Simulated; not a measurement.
**YbPd (Pm-3m): phonon inputs changed**

Wanted: the effect of changed and faulty phonon settings on YbPd (Pm-3m).

Program: an electronic-structure code. Level of theory: DFT PBEsol, scalar-relativistic, plane waves, PAW. Results are calculated unless marked as measured.

### Step 1. The structure

The structure is cubic, space group Pm-3m (No. 221). Conventional cell: a = 3.424 Å, b = 3.424 Å, c = 3.424 Å, α = 90.00°, β = 90.00°, γ = 90.00°. Yb has 8 Pd at 2.97 Å nearest. Nearest to Pd lie 8 Yb at 2.97 Å. Farther neighbours are not listed.

### Step 2. Phonons on a q mesh

The cell comes from relaxations at this level that are not shown. Stability and thermal properties need the whole zone. Linear response on a 2×2×2 q mesh gives force constants as far as a supercell of that size would.

input.yaml reads:

```yaml
crystal:
  lattice:
    - [3.4238677546, 0.0, 0.0]
    - [0.0, 3.4238677546, 0.0]
    - [0.0, 0.0, 3.4238677546]
  atoms:
    - { symbol: Yb, position: [0.5, 0.5, 0.5] }
    - { symbol: Pd, position: [0.0, 0.0, 0.0] }
kpoints:
  mp_grid: { grid: [10, 10, 10] }
hamiltonian:
  xc: pbesol
scf:
  occupations: { method: methfessel_paxton, width: 0.15 }
output:
  eigenvalues: true
phonons:
  method: dfpt
  qmesh: [2, 2, 2]
  temperatures: { t_max: 1000, t_step: 50 }
  qpath:
    path:
      - [[0.0, 0.0, 0.0], [0.0, 0.5, 0.0], [0.5, 0.5, 0.0], [0.0, 0.0, 0.0], [0.5, 0.5, 0.5], [0.0, 0.5, 0.0]]
      - [[0.5, 0.5, 0.5], [0.5, 0.5, 0.0]]
    npoints: 10
```

Launch:

```console
dft run input.yaml --threads 8 --pin off --max-ram 14336MiB --backend cpu --events-out ev --progress --plain --runs-dir out
```

Numbers of over 12 decimals in the logs are rounded to 6 here.

Log:

```text
Engine: dft, aarch64-unknown-linux-gnu
Pseudopotentials: kind: paw
Pseudopotential: Yb, paw, valence charge 24, recommended cutoff 420 eV (normal), Yb.paw
Pseudopotential: Pd, paw, valence charge 18, recommended cutoff 420 eV (normal), Pd.paw
Functional definition: PBEsol
  exchange = pbesol_x
  correlation = pbesol_c
Crystal: 2 atoms, lattice volume = 40.138 Å³
Basis set: ecut = 420 eV, 751 PW (Γ), exchange–correlation on 48×48×48 points (8 copies of the dense FFT grid, shifted against one another)
Bands: 26, of which v1, the nominal top of the filled ones, is band 21 counted from 1 (20 counted from 0)
Symmetry: 48 space group operations
k-points: 56 of 1000
Non-local potential: Yb, projectors of the file, l = 0: 3, l = 1: 2, l = 2: 2, l = 3: 3
Non-local potential: Pd, projectors of the file, l = 0: 2, l = 1: 2, l = 2: 2, l = 3: 1
PAW form: soft (Blöchl's): semilocal exchange-correlation on the pseudo side does not see the compensation charge
PAW frozen core: Yb, regenerated for the run's functional, and the local potential with it (the file was generated under x = pbe(κ = 0.804, μ = 0.219515), c = pbe(β = 0.066725))
PAW frozen core: Pd, regenerated for the run's functional, and the local potential with it (the file was generated under x = pbe(κ = 0.804, μ = 0.219515), c = pbe(β = 0.066725))
PAW one-centre angular grid: Yb, 590 points (default); XC on 64 Gauss nodes
PAW one-centre angular grid: Pd, 590 points (default); XC on 64 Gauss nodes
Initial density: superposition of atomic densities (chi_scale 0.1, normalization cell)
Initial wavefunctions: pseudopotential atomic-orbital guess
Functional: x = pbesol(κ = 0.804, μ = 0.123457), c = pbesol(β = 0.046)
SCF iter   1: F=—  HF=-20588.186980 eV  |F-HF|=—  |Δ(HF+E_count)|=         —  Δρ=2.30e-1  dr2=3.20e1  ethr=3.10e-3  ⟨swp⟩=5.4  Hψ=6157  notcnv=0
preconditioner: auto → Kerker (q_TF=auto, 2.749 Å⁻¹)  [metal: Δε(μ)=0.068 eV  Ē_g=9.170 eV  σ=0.150 eV  W_gap=0.35  n_scr=18 (ndim 8)  ℏωp=33.2 eV  f_vac=0.000  D(μ)=0.95/eV (n_scr^D=6)]
SCF iter   2: F=—  HF=-20585.567793 eV  |F-HF|=—  |Δ(HF+E_count)|=    2.62e0  S|Δr|=    0.00e0  Δρ=1.06e-1  dr2=4.95e0  ethr=3.10e-3  ⟨swp⟩=3.0  Hψ=3324  notcnv=0  defer=22
SCF iter   3: F=—  HF=-20584.699203 eV  |F-HF|=—  |Δ(HF+E_count)|=   8.69e-1  S|Δr|=    0.00e0  Δρ=4.90e-2  dr2=8.17e-1  ethr=3.10e-3  ⟨swp⟩=2.6  Hψ=2791  notcnv=0  defer=24
SCF iter   4: F=—  HF=-20584.618015 eV  |F-HF|=—  |Δ(HF+E_count)|=   8.12e-2  S|Δr|=    0.00e0  Δρ=1.13e-2  dr2=4.35e-2  ethr=1.94e-3  ⟨swp⟩=2.5  Hψ=2378  notcnv=0  defer=24
SCF iter   5: F=—  HF=-20584.615148 eV  |F-HF|=—  |Δ(HF+E_count)|=   2.87e-3  S|Δr|=    0.00e0  Δρ=9.91e-3  dr2=2.73e-2  ethr=1.03e-4  ⟨swp⟩=2.0  Hψ=2741  notcnv=0  defer=24
SCF iter   6: F=—  HF=-20584.599135 eV  |F-HF|=—  |Δ(HF+E_count)|=   1.60e-2  S|Δr|=    0.00e0  Δρ=2.47e-3  dr2=2.91e-3  ethr=6.51e-5  ⟨swp⟩=1.1  Hψ=1593  notcnv=0  defer=24
SCF iter   7: F=—  HF=-20584.601341 eV  |F-HF|=—  |Δ(HF+E_count)|=   2.21e-3  S|Δr|=    0.00e0  Δρ=1.49e-3  dr2=4.39e-4  ethr=6.93e-6  ⟨swp⟩=2.3  Hψ=2338  notcnv=0  defer=25
SCF iter   8: F=—  HF=-20584.601631 eV  |F-HF|=—  |Δ(HF+E_count)|=   2.89e-4  S|Δr|=    0.00e0  Δρ=6.20e-4  dr2=2.43e-4  ethr=1.04e-6  ⟨swp⟩=2.0  Hψ=2554  notcnv=0  defer=25
SCF iter   9: F=—  HF=-20584.601638 eV  |F-HF|=—  |Δ(HF+E_count)|=   7.56e-6  S|Δr|=    0.00e0  Δρ=1.88e-4  dr2=1.44e-5  ethr=5.78e-7  ⟨swp⟩=1.4  Hψ=1502  notcnv=0  defer=25
SCF iter  10: F=—  HF=-20584.601636 eV  |F-HF|=—  |Δ(HF+E_count)|=   1.88e-6  S|Δr|=    0.00e0  Δρ=2.92e-5  dr2=2.30e-7  ethr=3.42e-8  ⟨swp⟩=2.1  Hψ=2367  notcnv=0  defer=25
[...]
SCF iter  14: F=—  HF=-20584.601637 eV  |F-HF|=—  |Δ(HF+E_count)|=  2.91e-11  S|Δr|=    0.00e0  Δρ=2.20e-7  dr2=1.99e-11  ethr=1.00e-12  ⟨swp⟩=2.2  Hψ=2537  notcnv=0  defer=25
SCF iter  15: F=-20584.601637 eV  HF=-20584.601637 eV  |F-HF|=7.28e-12  |Δ(HF+E_count)|=  7.28e-12  S|Δr|=    0.00e0  Δρ=8.49e-8  dr2=2.69e-12  ethr=1.00e-12  ⟨swp⟩=10.1  Hψ=8650  notcnv=0
SCF 1 converged in 15 iterations: F = -20584.601637 eV  dr2 = 2.69e-12
  greatest PAW one-centre occupation: 0.999 electrons in one spin orbital (limit 2), on the Pd atom at site 1 (counted from 0), in its partial waves of l = 0
Initial density: read from a saved state, or passed on in memory by an earlier SCF of this step, an earlier step, the calling program or the single point that the run made first
iter 1 solved again at ethr=7.30e-8 eV; its pass at ethr=3.10e-3 eV (dr2=3.07e-5 eV) is discarded
SCF iter   1: F=—  HF=-20584.601635 eV  |F-HF|=—  |Δ(HF+E_count)|=         —  Δρ=2.00e-6  dr2=1.51e-9  ethr=7.30e-8  ⟨swp⟩=4.5  Hψ=11694  notcnv=0
eigensolver tolerance schedule: the retry pair's looser diagonalisation over-reported the residual by 20281.78 of it (diagonalisation noise at 0.92 of the residual, at the tolerance the schedule requests for it); recorded, not acted on — ethr = c·dr2/N_el stays at c = 1.0e-1
preconditioner: auto → Kerker (q_TF=auto, 2.749 Å⁻¹)  [metal: Δε(μ)=0.019 eV  Ē_g=9.339 eV  σ=0.150 eV  W_gap=0.11  n_scr=18 (ndim 8)  ℏωp=33.2 eV  f_vac=0.000  D(μ)=15.42/eV (n_scr^D=388)]
SCF iter   2: F=—  HF=-20584.601637 eV  |F-HF|=—  |Δ(HF+E_count)|=   1.46e-6  S|Δr|=    0.00e0  Δρ=1.07e-6  dr2=4.08e-10  ethr=3.60e-12  ⟨swp⟩=4.1  Hψ=4425  notcnv=0
SCF iter   3: F=—  HF=-20584.601637 eV  |F-HF|=—  |Δ(HF+E_count)|=  1.82e-11  S|Δr|=    0.00e0  Δρ=6.93e-7  dr2=1.72e-10  ethr=1.00e-12  ⟨swp⟩=1.2  Hψ=1470  notcnv=0
SCF iter   4: F=—  HF=-20584.601637 eV  |F-HF|=—  |Δ(HF+E_count)|=  7.28e-12  S|Δr|=    0.00e0  Δρ=3.75e-7  dr2=5.12e-11  ethr=1.00e-12  ⟨swp⟩=1.0  Hψ=1457  notcnv=0
SCF iter   5: F=—  HF=-20584.601637 eV  |F-HF|=—  |Δ(HF+E_count)|=  7.28e-12  S|Δr|=    0.00e0  Δρ=2.24e-7  dr2=1.86e-11  ethr=1.00e-12  ⟨swp⟩=1.0  Hψ=1456  notcnv=0
SCF iter   6: F=—  HF=-20584.601637 eV  |F-HF|=—  |Δ(HF+E_count)|=  7.28e-12  S|Δr|=    0.00e0  Δρ=1.92e-7  dr2=1.37e-11  ethr=1.00e-12  ⟨swp⟩=2.8  Hψ=3160  notcnv=0
SCF iter   7: F=-20584.601637 eV  HF=-20584.601637 eV  |F-HF|=3.64e-12  |Δ(HF+E_count)|=  3.64e-12  S|Δr|=    0.00e0  Δρ=7.52e-8  dr2=2.23e-12  ethr=1.00e-12  ⟨swp⟩=2.0  Hψ=3526  notcnv=0
SCF 2 converged in 7 iterations: F = -20584.601637 eV  dr2 = 2.23e-12
phonons: the bands overlap, so this run is a metal and interpolates without the dipole-dipole term. If the crystal is really an insulator or semiconductor, its LO-TO splitting is missing
NSCF: frozen V_eff on 56 k-points
NSCF: frozen V_eff on 126 k-points
DFPT response loops at q = (0, 0, 0) (fractional): preconditioner auto → Kerker (q_TF=auto, 2.749 Å⁻¹) (partly filled bands, converged f_vac=0.000); β = 1.00, the filter's whole step (`scf.mixing.beta` (0.50) is not read by the response loops under this deck's `scf.mixing.preconditioner`; to damp them name `kerker` or `kerker_dos`, under which they read `scf.mixing.beta`, and type it under 1.00, their step now; both keys bind the ground state too); Broyden in place of MSR1
NSCF: frozen V_eff on 432 k-points
DFPT response loops at q = (0, 0, -0.5) (fractional): mixed as the last ones told, above
NSCF: frozen V_eff on 432 k-points
DFPT response loops at q = (0, -0.5, -0.5) (fractional): mixed as the last ones told, above
NSCF: frozen V_eff on 252 k-points
DFPT response loops at q = (-0.5, -0.5, -0.5) (fractional): mixed as the last ones told, above
SCF converged after 15 iterations
Stability not checked: this state was not tested for a lower state beside it, because cold or Methfessel-Paxton smearing, or corrected tetrahedra, fill the levels in a way that the test cannot read (fill_not_monotonic; see scf.lower_state_search)
Free energy (F): -20584.601637 eV
Harris-Foulkes:  -20584.601637 eV  (|F-HF|=7.28e-12)
Internal energy: -20584.657310 eV  (E = F + TS)
E sigma→0 (E₀):  -20584.615555 eV
Entropy (-TS):   0.055673 eV (27.837 meV/atom)
Fermi energy:    16.929140 eV
--- Per-component energies (eV) ---
  E_band       = -38.027615
  E_kinetic    = 878.523861
  E_local      = -7248.070295  (includes V_loc(G=0)·N_el)
  E_nonlocal   = 762.312217
  E_hartree    = 3097.985609
  E_xc         = -333.646285
  E_vxc        = -419.051538  (∫ρ·V_xc dr)
  E_paw        = -10916.471722  (= ΣΔE_a)
  E_vpaw       = -207.713177  (= ΣTr[D̂ρ^β])
  E_aug_tail   = 0.000217  (compensation charges beyond the density's cutoff)
  E_ewald      = -6826.722630
  E_core_change = 1.431718  (= ΣΔE_core)
  E_smearing   = 0.055673  (= −TS)
  E_closure    = 0.000000  (closes the sum)
  Σ components = -20584.601637   (vs F -20584.601637, Δ=0.00e0)
--- Band table (eV; the first three rows and the last of 56) ---
  k-point 0: bands = [... 17 lower, 16.7446, 16.7446, 16.7446, 16.7735, 19.7506, 19.7506, 24.4545, 24.4545, ... 1 higher]
  k-point 1: bands = [... 17 lower, 16.7321, 16.7556, 16.7556, 16.7845, 19.6492, 19.7361, 23.3016, 23.3016, ... 1 higher]
  k-point 2: bands = [... 17 lower, 16.7486, 16.7861, 16.7861, 16.8146, 19.3755, 19.4573, 22.1228, 22.1228, ... 1 higher]
  k-point 55: bands = [... 17 lower, 16.7333, 16.7333, 16.7333, 16.8037, 16.8037, 16.8037, 21.8276, 25.7426, ... 1 higher]
--- Phonons (Γ-DFPT): 2 representative perturbations + reference (Σ response iterations 7) ---
  ASR residual: 1.001e-4 → 0.000e0 eV/Å²; symmetrization residual: 3.073e-6 eV/Å²
  ASR residual per site (eV/Å²): 2.81e-5 1.00e-4
  Γ frequencies (cm⁻¹): 0.00 0.00 0.00 116.31 116.31 116.31
--- Phonons (arbitrary-q DFPT): 4 irreducible q on the 2×2×2 mesh ---
  q = [0.0000, 0.0000, 0.0000] (star 1, of the zone-centre solve; hermiticity 1.87e-6, symmetrization 2.84e-11): -0.00 0.00 0.00 116.31 116.31 116.31
  q = [0.0000, 0.0000, -0.5000] (star 3, 4 solved perturbations in 684 linear systems a pass and spin channel, the states on 216 of 1000 k-point pairs; hermiticity 3.83e-9, symmetrization 1.46e-8): 64.20 64.20 89.40 93.65 93.65 125.55
  q = [0.0000, -0.5000, -0.5000] (star 3, 4 solved perturbations in 684 linear systems a pass and spin channel, the states on 216 of 1000 k-point pairs; hermiticity 3.81e-6, symmetrization 9.54e-11): 37.72 37.72 61.88 98.43 129.20 129.20
  q = [-0.5000, -0.5000, -0.5000] (star 1, 2 solved perturbations on 126 of 1000 k-point pairs; hermiticity 6.79e-10, symmetrization 3.39e-10): 85.61 85.61 85.61 115.27 115.27 115.27
  sum rule: each row above includes the acoustic sum rule's correction from the zone centre's row sums; it moved no ω² by more than (0.51 cm⁻¹)²
  mesh force constants: q→R imaginary residual 2.01e-17; ASR residual 1.001e-4 → 0.000e0 eV/Å²; symmetrization residual 2.665e-15 eV/Å²
  interpolated dispersion: 62 rows × 6 modes
  density of states and harmonic sums: on the 18×18×18 q-mesh, interpolated from the force constants of a 2×2×2 supercell (no non-analytic term)
  largest difference from the sums on the solved wave vectors: F 8.33e-2 eV, S 1.16e-4 and C_V 3.23e-5 eV/K
  zero-point energy: 0.032238 eV/cell   skipped modes (ω ≤ 0): 3   left out of the sums: 8.57e-5 of the cell's modes: C_V's classical limit lies that fraction below 3 k_B per atom; for a crystal, a wire or a layer, F and S can be off by more, and a phonons.interpolated_qmesh denser along its periods is the remedy for the sampling
```

The job ended after 97 s (8 threads of Arm Neoverse N1, shared host; peak memory 0.93 GiB).

This step gave:

| Quantity | Value |
| --- | --- |
| volume per atom | 20.07 Å³ |
| gap on the k-mesh | 0 eV |
| sum-rule residual before enforcement | 1.00e-4 eV/Å² |
| lowest frequency on the path | 0 cm⁻¹ |
| point group | m-3m |
| highest frequency on the path or at a solved wavevector | 129.2 cm⁻¹ |
| mean frequency | 86.7 cm⁻¹ |
| Debye temperature (second moment) | 170 K |
| logarithmic mean frequency | 81.2 cm⁻¹ |
| highest optical mode at the zone centre (no LO-TO term) | 116.3 cm⁻¹ |
| lowest optical zone-centre mode | 116.3 cm⁻¹ |
| lowest mode on the q mesh (acoustic modes at Γ apart) | 37.72 cm⁻¹ |
| zero-point energy per atom | 16.12 meV |
| heat capacity at 300 K | 24.55 J/(mol atoms K) |
| vibrational entropy at 300 K | 48.67 J/(mol atoms K) |

Frequencies (cm⁻¹) solved at each irreducible wavevector; negative means imaginary. Frequencies by wavevector, by row:

| q in reciprocal lattice units | star | mode 1 | mode 2 | mode 3 | mode 4 | mode 5 | mode 6 |
| --- | --- | --- | --- | --- | --- | --- | --- |
| 0 0 0 | 1 | 0 | 0 | 0 | 116.3 | 116.3 | 116.3 |
| 0 0 -0.5 | 3 | 64.2 | 64.2 | 89.4 | 93.7 | 93.7 | 125.5 |
| 0 -0.5 -0.5 | 3 | 37.7 | 37.7 | 61.9 | 98.4 | 129.2 | 129.2 |
| -0.5 -0.5 -0.5 | 1 | 85.6 | 85.6 | 85.6 | 115.3 | 115.3 | 115.3 |

Symmetry leaves 4 wavevectors to solve. The lowest mode among them, the acoustic zeros apart, lies at q = (0, -0.5, -0.5) and is real, 37.7 cm⁻¹.

### Step 3. Test: SCF threshold 1e-07 eV

The change under test: SCF threshold 1e-07 eV. Left out, the threshold of a response run is 1e-10 eV or tighter, since second derivatives need a tighter ground state than energies do; the typed value is looser.

Edit input.yaml of step 2 so:

```diff
@@ -14,2 +14,3 @@
   occupations: { method: methfessel_paxton, width: 0.15 }
+  convergence: { dr2_threshold: 1.0e-07 }
 output:
```

Log:

```text
[...]
Crystal: 2 atoms, lattice volume = 40.138 Å³
Basis set: ecut = 420 eV, 751 PW (Γ), exchange–correlation on 48×48×48 points (8 copies of the dense FFT grid, shifted against one another)
Bands: 26, of which v1, the nominal top of the filled ones, is band 21 counted from 1 (20 counted from 0)
Symmetry: 48 space group operations
k-points: 56 of 1000
[...]
SCF iter   1: F=—  HF=-20588.186980 eV  |F-HF|=—  |Δ(HF+E_count)|=         —  Δρ=2.30e-1  dr2=3.20e1  ethr=3.10e-3  ⟨swp⟩=5.4  Hψ=6157  notcnv=0
[...]
SCF iter  11: F=-20584.601637 eV  HF=-20584.601637 eV  |F-HF|=2.98e-8  |Δ(HF+E_count)|=   2.64e-8  S|Δr|=    0.00e0  Δρ=1.26e-5  dr2=4.14e-8  ethr=2.38e-10  ⟨swp⟩=14.5  Hψ=13652  notcnv=0
SCF 1 converged in 11 iterations: F = -20584.601637 eV  dr2 = 4.14e-8
  Residual-converged pass: ⟨swp⟩=1.1  Hψ=1684  notcnv=0  max |occ|·‖R‖ = 7.1e-9 eV (tolerance 1.0e-8 eV)  dr2=4.14e-8  dr2_onsite=6.56e-8  max |Δocc| = 3.0e-11
[...]
SCF iter   2: F=-20584.601637 eV  HF=-20584.601637 eV  |F-HF|=4.33e-9  |Δ(HF+E_count)|=   2.84e-7  S|Δr|=    0.00e0  Δρ=7.31e-6  dr2=1.97e-8  ethr=1.18e-10  ⟨swp⟩=6.9  Hψ=6234  notcnv=0
SCF 2 converged in 2 iterations: F = -20584.601637 eV  dr2 = 1.97e-8
[...]
NSCF: frozen V_eff on 56 k-points
[...]
SCF converged after 11 iterations
[...]
Free energy (F): -20584.601637 eV
[...]
Internal energy: -20584.657310 eV  (E = F + TS)
E sigma→0 (E₀):  -20584.615555 eV
Entropy (-TS):   0.055673 eV (27.836 meV/atom)
Fermi energy:    16.929093 eV
[...]
--- Band table (eV; the first three rows and the last of 56) ---
  k-point 0: bands = [... 17 lower, 16.7446, 16.7446, 16.7446, 16.7734, 19.7506, 19.7506, 24.4544, 24.4544, ... 1 higher]
  k-point 1: bands = [... 17 lower, 16.7321, 16.7555, 16.7555, 16.7844, 19.6492, 19.7361, 23.3015, 23.3015, ... 1 higher]
  k-point 2: bands = [... 17 lower, 16.7485, 16.7861, 16.7861, 16.8145, 19.3755, 19.4573, 22.1228, 22.1228, ... 1 higher]
  k-point 55: bands = [... 17 lower, 16.7333, 16.7333, 16.7333, 16.8036, 16.8036, 16.8036, 21.8276, 25.7426, ... 1 higher]
[...]
ASR residual: 6.243e-3 → 0.000e0 eV/Å²; symmetrization residual: 2.140e-7 eV/Å²
  ASR residual per site (eV/Å²): 3.65e-3 6.24e-3
  Γ frequencies (cm⁻¹): 0.00 0.00 0.00 116.31 116.31 116.31
--- Phonons (arbitrary-q DFPT): 4 irreducible q on the 2×2×2 mesh ---
[...]
interpolated dispersion: 62 rows × 6 modes
[...]
```

Elapsed: 1.9 min, on 8 threads; peak memory 0.92 GiB; 8 min of CPU time.

Numbers from this step:

```
sum-rule residual before enforcement : 0.006243 eV/Å²
```

Frequencies (cm⁻¹) solved at each irreducible wavevector; negative means imaginary. Frequencies by wavevector, by row:

| q in reciprocal lattice units | star | mode 1 | mode 2 | mode 3 | mode 4 | mode 5 | mode 6 |
| --- | --- | --- | --- | --- | --- | --- | --- |
| 0 0 0 | 1 | 0 | 0 | 0 | 116.3 | 116.3 | 116.3 |
| 0 0 -0.5 | 3 | 64.2 | 64.2 | 89.4 | 93.7 | 93.7 | 125.5 |
| 0 -0.5 -0.5 | 3 | 37.7 | 37.7 | 61.9 | 98.4 | 129.2 | 129.2 |
| -0.5 -0.5 -0.5 | 1 | 85.6 | 85.6 | 85.6 | 115.3 | 115.3 | 115.3 |

Patterns of degenerate modes are one choice out of their space. Modes at Γ, with each element's share of the kinetic energy:

| mode | frequency (cm⁻¹) | symmetry | Yb % | Pd % |
| --- | --- | --- | --- | --- |
| 1 | 0.0 | acoustic | 62 | 38 |
| 2 | 0.0 | acoustic | 62 | 38 |
| 3 | 0.0 | acoustic | 62 | 38 |
| 4 | 116.3 | T1u | 38 | 62 |
| 5 | 116.3 | T1u | 38 | 62 |
| 6 | 116.3 | T1u | 38 | 62 |

Displacements in mode 6 (116.3 cm⁻¹), the largest set to 1:
```
Yb1  0.00  0.01 -0.61
Pd2  0.00 -0.01  1.00
```

With SCF threshold 1e-07 eV the modes on the same q mesh, paired by rank, move by less than 0.1 cm⁻¹.

[end of part 1 of 2]

[Logs are printed without paths, hosts, clocks, repeated set-up lines and the standing remarks that a program may print on its own settings, such as how far it seeks lower states.]

[Hosts, paths, dates, database ids (printed as entryN), source tags and the programs' standing remarks are cut or masked in the printed files.]
